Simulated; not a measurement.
# Preparing CaC2 (C2/c) as a host crystal, part 2 of 3

Aim: the runs on the perfect crystal CaC2 (C2/c) that a defect calculation needs first.

Plane-wave PAW DFT, LDA; relaxation of the host's cell and atoms; PAW set soft_1 (the session's first sound run).

So far: The starting structure; Host cell relaxation; Primitive cell on a dense mesh.

### Step 4. Self-consistent run

This step: plane-wave PAW DFT, LDA; single point of the defect-free supercell, a test of its k-points; PAW set soft_1.

System of this step: CaC2 (C2/c). The structure is monoclinic, space group C2/c (No. 15). The conventional cell has a = 6.422 Å, b = 4.006 Å, c = 7.205 Å, α = 90.00°, β = 105.55°, γ = 90.00°. Nearest to Ca lie 10 C at 2.51 to 3.03 Å. C has 1 C at 1.25 Å and 5 Ca at 2.51 to 3.03 Å nearest. Nearest to C lie 1 C at 1.25 Å and 5 Ca at 2.51 to 3.03 Å. Farther neighbours are not listed.

File pristine.sampling/input.yaml:

```yaml
crystal:
  lattice:
    - [6.4215985003, -4.0059231869, 0.0971140879]
    - [9.6323977504, 6.0088847803, 0.1456711318]
    - [-2.0361924581, 0.0, 6.9116293542]
  atoms:
    - { symbol: Ca, position: [0.0836173858, 0.2775884095, 0.75] }
    - { symbol: Ca, position: [0.4163826142, 0.0557449238, 0.25] }
    - { symbol: C, position: [0.2129438876, 0.049007228, 0.5612144134] }
    - { symbol: C, position: [0.426489158, 0.1913707416, 0.9387855866] }
    - { symbol: C, position: [0.073510842, 0.1419625917, 0.0612144134] }
    - { symbol: C, position: [0.2870561124, 0.2843261053, 0.4387855866] }
    - { symbol: Ca, position: [0.0836173858, 0.6109217428, 0.75] }
    - { symbol: Ca, position: [0.4163826142, 0.3890782572, 0.25] }
    - { symbol: C, position: [0.2129438876, 0.3823405613, 0.5612144134] }
    - { symbol: C, position: [0.426489158, 0.524704075, 0.9387855866] }
    - { symbol: C, position: [0.073510842, 0.475295925, 0.0612144134] }
    - { symbol: C, position: [0.2870561124, 0.6176594387, 0.4387855866] }
    - { symbol: Ca, position: [0.0836173858, 0.9442550762, 0.75] }
    - { symbol: Ca, position: [0.4163826142, 0.7224115905, 0.25] }
    - { symbol: C, position: [0.2129438876, 0.7156738947, 0.5612144134] }
    - { symbol: C, position: [0.426489158, 0.8580374083, 0.9387855866] }
    - { symbol: C, position: [0.073510842, 0.8086292584, 0.0612144134] }
    - { symbol: C, position: [0.2870561124, 0.950992772, 0.4387855866] }
    - { symbol: Ca, position: [0.5836173858, 0.2775884095, 0.75] }
    - { symbol: Ca, position: [0.9163826142, 0.0557449238, 0.25] }
    - { symbol: C, position: [0.7129438876, 0.049007228, 0.5612144134] }
    - { symbol: C, position: [0.926489158, 0.1913707416, 0.9387855866] }
    - { symbol: C, position: [0.573510842, 0.1419625917, 0.0612144134] }
    - { symbol: C, position: [0.7870561124, 0.2843261053, 0.4387855866] }
    - { symbol: Ca, position: [0.5836173858, 0.6109217428, 0.75] }
    - { symbol: Ca, position: [0.9163826142, 0.3890782572, 0.25] }
    - { symbol: C, position: [0.7129438876, 0.3823405613, 0.5612144134] }
    - { symbol: C, position: [0.926489158, 0.524704075, 0.9387855866] }
    - { symbol: C, position: [0.573510842, 0.475295925, 0.0612144134] }
    - { symbol: C, position: [0.7870561124, 0.6176594387, 0.4387855866] }
    - { symbol: Ca, position: [0.5836173858, 0.9442550762, 0.75] }
    - { symbol: Ca, position: [0.9163826142, 0.7224115905, 0.25] }
    - { symbol: C, position: [0.7129438876, 0.7156738947, 0.5612144134] }
    - { symbol: C, position: [0.926489158, 0.8580374083, 0.9387855866] }
    - { symbol: C, position: [0.573510842, 0.8086292584, 0.0612144134] }
    - { symbol: C, position: [0.7870561124, 0.950992772, 0.4387855866] }
basis:
  ecutwfc: 420
  xc_grid: 2
hamiltonian:
  xc: lda
  pseudopotentials: { kind: paw, paw: { folder: soft_1 }, xc_functional: pbe }
kpoints:
  mp_grid: { grid: [1, 1, 1], shift: [0.25, 0.25, 0.25] }
scf:
  occupations: { method: fermi_dirac, width: 0.01 }
  max_iter: 80
```

The run is started by

```
dft run input.yaml --threads 4 --pin off --max-ram 15073MiB --backend cpu --events-out ev --progress --plain --runs-dir out
```

Numbers of over 12 decimals in the logs are rounded to 6 here.

Log:

```text
[...]
Crystal: 36 atoms, lattice volume = 535.770 Å³
Basis set: ecut = 420 eV, 10471 PW (Γ), exchange–correlation on 108×160×100 points (8 copies of the dense FFT grid, shifted against one another)
Bands: 144, of which v1, the nominal top of the filled ones, is band 108 counted from 1 (107 counted from 0)
Symmetry: 12 space group operations
[...]
k-points: 1
[...]
SCF iter   1: F=—  HF=-27114.205668 eV  |F-HF|=—  |Δ(HF+E_count)|=         —  Δρ=8.69e-2  dr2=3.48e1  ethr=3.10e-3  ⟨swp⟩=7.0  Hψ=632  notcnv=0  defer=10
[...]
SCF iter   8: F=-27100.357438 eV  HF=-27100.357438 eV  |F-HF|=8.05e-8  |Δ(HF+E_count)|=   1.41e-8  Δρ=3.81e-6  dr2=1.08e-7  ethr=2.48e-10  ⟨swp⟩=3.0  Hψ=260  notcnv=0
SCF 1 converged in 8 iterations: F = -27100.357438 eV  dr2 = 1.08e-7
[...]
SCF converged after 8 iterations
Free energy (F): -27100.357438 eV
[...]
Internal energy: -27100.357438 eV  (E = F + TS)
E sigma→0 (E₀):  -27100.357438 eV
Fermi energy:    6.305252 eV
[...]
```

Run time: 2.9 s. Hardware: 4 threads of Intel Xeon Platinum 8259CL at 2.50GHz (Skylake/Cascade Lake), shared host; peak memory 0.76 GiB.

Numbers from this step:

```yaml
energy_over_dense_mesh: -5.95e-5 eV/atom
```

### Step 5. Defect free supercell relaxed from its symmetric sites

This cell, the one that will hold the defects, is built from the relaxed host. Its coarser k-points can move the atoms a little, so it is relaxed from the symmetric sites, as the reference for the test of stability.

This step: plane-wave PAW DFT, LDA; relaxation of the defect-free supercell from its symmetric sites; PAW set soft_1.

pristine.symmetric/input.yaml, as its differences from pristine.sampling/input.yaml of step 4:

```diff
@@ -53 +53,12 @@
   max_iter: 80
+output:
+  forces: true
+relax:
+  f_tol: 0.01
+  max_steps: 60
+  escape_saddle: false
+checkpoint:
+  write: "../pristine.symmetric.run"
+  compress: false
+  write_wavefunctions: false
+  write_every: 100000
```

Log:

```text
[...]
Crystal: 36 atoms, lattice volume = 535.770 Å³
Basis set: ecut = 420 eV, 10471 PW (Γ), exchange–correlation on 108×160×100 points (8 copies of the dense FFT grid, shifted against one another)
Bands: 144, of which v1, the nominal top of the filled ones, is band 108 counted from 1 (107 counted from 0)
Symmetry: 12 space group operations
[...]
k-points: 1
[...]
SCF iter   1: F=—  HF=-27114.205668 eV  |F-HF|=—  |Δ(HF+E_count)|=         —  Δρ=8.69e-2  dr2=3.48e1  ethr=3.10e-3  ⟨swp⟩=7.0  Hψ=632  notcnv=0  defer=10
[...]
SCF iter   7: F=-27100.357438 eV  HF=-27100.357438 eV  |F-HF|=2.23e-7  |Δ(HF+E_count)|=   1.51e-6  Δρ=1.02e-5  dr2=5.75e-7  ethr=1.16e-9  ⟨swp⟩=4.0  Hψ=460  notcnv=0
SCF 1 converged in 7 iterations: F = -27100.357438 eV  dr2 = 5.75e-7
[...]
relax step   1: F+E_penalty+E_count = -27100.35743819 eV  Δ(F+E_penalty+E_count) = +0.000e0 eV  max|allowed force component| = 6.537e-2 eV/Å  Δτ_max = 0.0000 Å  (7 SCF iters, dr2 threshold 2.50e-6 eV, accepted)
[...]
relax step   2: F+E_penalty+E_count = -27100.36273546 eV  Δ(F+E_penalty+E_count) = -5.297e-3 eV  max|allowed force component| = 1.376e-1 eV/Å  Δτ_max = 0.0331 Å  (6 SCF iters, dr2 threshold 2.67e-7 eV, accepted)
relax step   3: F+E_penalty+E_count = -27100.37113894 eV  Δ(F+E_penalty+E_count) = -8.403e-3 eV  max|allowed force component| = 4.789e-2 eV/Å  Δτ_max = 0.0130 Å  (5 SCF iters, dr2 threshold 1.18e-6 eV, accepted)
relax step   4: F+E_penalty+E_count = -27100.37217701 eV  Δ(F+E_penalty+E_count) = -1.038e-3 eV  max|allowed force component| = 1.432e-2 eV/Å  Δτ_max = 0.0045 Å  (5 SCF iters, dr2 threshold 2.78e-7 eV, accepted)
SCF iter   1: F=—  HF=-27100.373905 eV  |F-HF|=—  |Δ(HF+E_count)|=         —  Δρ=1.35e-3  dr2=5.18e-3  ethr=2.49e-5  ⟨swp⟩=5.0  Hψ=309  notcnv=0  defer=28
[...]
SCF iter   5: F=-27100.372964 eV  HF=-27100.372964 eV  |F-HF|=2.78e-8  |Δ(HF+E_count)|=   1.52e-7  Δρ=3.61e-6  dr2=7.51e-8  ethr=4.63e-11  ⟨swp⟩=3.0  Hψ=507  notcnv=0
SCF 5 converged in 5 iterations: F = -27100.372964 eV  dr2 = 7.51e-8
relax step   5: F+E_penalty+E_count = -27100.37296429 eV  Δ(F+E_penalty+E_count) = -7.873e-4 eV  max|allowed force component| = 4.779e-3 eV/Å  Δτ_max = 0.0080 Å  (5 SCF iters, accepted)
SCF converged after 5 iterations
Free energy (F): -27100.372964 eV
[...]
Internal energy: -27100.372964 eV  (E = F + TS)
E sigma→0 (E₀):  -27100.372964 eV
Fermi energy:    6.272220 eV
[...]
--- Forces (eV/Å), atoms counted from 1 ---
  atom   1  Ca    -0.00001747     0.00434388    -0.00186242
  atom   2  Ca     0.00001747    -0.00434388     0.00186242
  atom   3  C      0.00152716    -0.00030928    -0.00116801
  atom   4  C      0.00172758     0.00477903    -0.00099370
  atom   5  C     -0.00172758    -0.00477903     0.00099370
  atom   6  C     -0.00152716     0.00030928     0.00116801
  atom   7  Ca    -0.00001747     0.00434388    -0.00186242
  atom   8  Ca     0.00001747    -0.00434388     0.00186242
  atom   9  C      0.00152716    -0.00030928    -0.00116801
  atom  10  C      0.00172758     0.00477903    -0.00099370
  atom  11  C     -0.00172758    -0.00477903     0.00099370
  atom  12  C     -0.00152716     0.00030928     0.00116801
  atom  13  Ca    -0.00001747     0.00434388    -0.00186242
  atom  14  Ca     0.00001747    -0.00434388     0.00186242
  atom  15  C      0.00152716    -0.00030928    -0.00116801
  atom  16  C      0.00172758     0.00477903    -0.00099370
  atom  17  C     -0.00172758    -0.00477903     0.00099370
  atom  18  C     -0.00152716     0.00030928     0.00116801
  atom  19  Ca    -0.00001747     0.00434388    -0.00186242
  atom  20  Ca     0.00001747    -0.00434388     0.00186242
  atom  21  C      0.00152716    -0.00030928    -0.00116801
  atom  22  C      0.00172758     0.00477903    -0.00099370
  atom  23  C     -0.00172758    -0.00477903     0.00099370
  atom  24  C     -0.00152716     0.00030928     0.00116801
  atom  25  Ca    -0.00001747     0.00434388    -0.00186242
  atom  26  Ca     0.00001747    -0.00434388     0.00186242
  atom  27  C      0.00152716    -0.00030928    -0.00116801
  atom  28  C      0.00172758     0.00477903    -0.00099370
  atom  29  C     -0.00172758    -0.00477903     0.00099370
  atom  30  C     -0.00152716     0.00030928     0.00116801
  atom  31  Ca    -0.00001747     0.00434388    -0.00186242
  atom  32  Ca     0.00001747    -0.00434388     0.00186242
  atom  33  C      0.00152716    -0.00030928    -0.00116801
  atom  34  C      0.00172758     0.00477903    -0.00099370
  atom  35  C     -0.00172758    -0.00477903     0.00099370
  atom  36  C     -0.00152716     0.00030928     0.00116801
  max |Σ_I F_I| component: 2.60e-18 eV/Å
--- Relaxed structure (5 steps of the walk, 5 accepted, 0 SCFs on fresh bases) ---
  F+E_penalty+E_count = -27100.37296429 eV   max|allowed force component| = 4.779e-3 eV/Å
  atoms:
    - { symbol: Ca, position: [0.085366, 0.277741, 0.749733] }
    - { symbol: Ca, position: [0.414634, 0.055593, 0.250267] }
    - { symbol: C, position: [0.213409, 0.049606, 0.560481] }
    - { symbol: C, position: [0.428055, 0.193673, 0.938868] }
    - { symbol: C, position: [0.071945, 0.139660, 0.061132] }
    - { symbol: C, position: [0.286591, 0.283728, 0.439519] }
    - { symbol: Ca, position: [0.085366, 0.611074, 0.749733] }
    - { symbol: Ca, position: [0.414634, 0.388926, 0.250267] }
    - { symbol: C, position: [0.213409, 0.382939, 0.560481] }
    - { symbol: C, position: [0.428055, 0.527007, 0.938868] }
    - { symbol: C, position: [0.071945, 0.472993, 0.061132] }
    - { symbol: C, position: [0.286591, 0.617061, 0.439519] }
    - { symbol: Ca, position: [0.085366, 0.944407, 0.749733] }
    - { symbol: Ca, position: [0.414634, 0.722259, 0.250267] }
    - { symbol: C, position: [0.213409, 0.716272, 0.560481] }
    - { symbol: C, position: [0.428055, 0.860340, 0.938868] }
    - { symbol: C, position: [0.071945, 0.806327, 0.061132] }
    - { symbol: C, position: [0.286591, 0.950394, 0.439519] }
    - { symbol: Ca, position: [0.585366, 0.277741, 0.749733] }
    - { symbol: Ca, position: [0.914634, 0.055593, 0.250267] }
    - { symbol: C, position: [0.713409, 0.049606, 0.560481] }
    - { symbol: C, position: [0.928055, 0.193673, 0.938868] }
    - { symbol: C, position: [0.571945, 0.139660, 0.061132] }
    - { symbol: C, position: [0.786591, 0.283728, 0.439519] }
    - { symbol: Ca, position: [0.585366, 0.611074, 0.749733] }
    - { symbol: Ca, position: [0.914634, 0.388926, 0.250267] }
    - { symbol: C, position: [0.713409, 0.382939, 0.560481] }
    - { symbol: C, position: [0.928055, 0.527007, 0.938868] }
    - { symbol: C, position: [0.571945, 0.472993, 0.061132] }
    - { symbol: C, position: [0.786591, 0.617061, 0.439519] }
    - { symbol: Ca, position: [0.585366, 0.944407, 0.749733] }
    - { symbol: Ca, position: [0.914634, 0.722259, 0.250267] }
    - { symbol: C, position: [0.713409, 0.716272, 0.560481] }
    - { symbol: C, position: [0.928055, 0.860340, 0.938868] }
    - { symbol: C, position: [0.571945, 0.806327, 0.061132] }
    - { symbol: C, position: [0.786591, 0.950394, 0.439519] }
```

It took 11 s on 4 threads; peak memory 0.8 GiB; 36 s of CPU time.

Relaxation path:

| step | energy less that of the first step (eV) | largest force component (eV/Å) |
| --- | --- | --- |
| 1 | 0.0000 | 0.0654 |
| 2 | -0.0053 | 0.1376 |
| 3 | -0.0137 | 0.0479 |
| 4 | -0.0147 | 0.0143 |
| 5 | -0.0155 | 0.0048 |

Forces are held to the 12 operations that the run works with; a distortion that breaks them can't arise in this run.

The atoms that moved most (Å):

| atom | dx | dy | dz | length |
| --- | --- | --- | --- | --- |
| C35 | -0.032 | -0.008 | -0.001 | 0.033 |
| C16 | 0.032 | 0.008 | 0.001 | 0.033 |
| C29 | -0.032 | -0.008 | -0.001 | 0.033 |
| C17 | -0.032 | -0.008 | -0.001 | 0.033 |
| C28 | 0.032 | 0.008 | 0.001 | 0.033 |
| C10 | 0.032 | 0.008 | 0.001 | 0.033 |
| C34 | 0.032 | 0.008 | 0.001 | 0.033 |
| C23 | -0.032 | -0.008 | -0.001 | 0.033 |

The relaxed structure:

```xyz
36
Lattice="6.4216 -4.0059 0.0971 9.6324 6.0089 0.1457 -2.0362 0.0000 6.9116" Properties=species:S:1:pos:R:3 pbc="T T T"
Ca    1.6969    1.3269    5.2306
Ca    2.6885   -1.3269    1.7781
C     0.7070   -0.5568    3.9018
C     2.7026   -0.5510    6.5589
C     1.6828    0.5510    0.4499
C     3.6784    0.5568    3.1070
Ca    4.9077    3.3299    5.2792
Ca    5.8993    0.6760    1.8267
C     3.9178    1.4461    3.9503
C     5.9134    1.4520    6.6074
C     4.8936    2.5540    0.4984
C     6.8892    2.5598    3.1555
Ca    8.1185    5.3329    5.3277
Ca    9.1101    2.6790    1.8752
C     7.1286    3.4491    3.9989
C     9.1242    3.4549    6.6560
C     8.1044    4.5569    0.5470
C    10.1000    4.5627    3.2041
Ca    4.9077   -0.6760    5.2792
Ca    5.8993   -3.3299    1.8267
C     3.9178   -2.5598    3.9503
C     5.9134   -2.5540    6.6074
C     4.8936   -1.4520    0.4984
C     6.8892   -1.4461    3.1555
Ca    8.1185    1.3269    5.3277
Ca    9.1101   -1.3269    1.8752
C     7.1286   -0.5568    3.9989
C     9.1242   -0.5510    6.6560
C     8.1044    0.5510    0.5470
C    10.1000    0.5568    3.2041
Ca   11.3293    3.3299    5.3763
Ca   12.3209    0.6760    1.9238
C    10.3394    1.4461    4.0475
C    12.3350    1.4520    6.7046
C    11.3152    2.5540    0.5955
C    13.3108    2.5598    3.2526
```

The relaxation ends 0.4 meV an atom lower, with a largest force component of 0.0048 eV/Å.

[end of part 2 of 3]

[Logs are printed without paths, hosts, clocks, repeated set-up lines and the standing remarks that a program may print on its own settings, such as how far it seeks lower states.]

[Hosts, paths, dates, database ids (printed as entryN), source tags and the programs' standing remarks are cut or masked in the printed files.]

[Runs of the host that timed out are not shown.]

[For some hosts the program warned that the k-mesh of the response run may be too coarse for force constants and the static dielectric constant; such warnings are not always shown.]
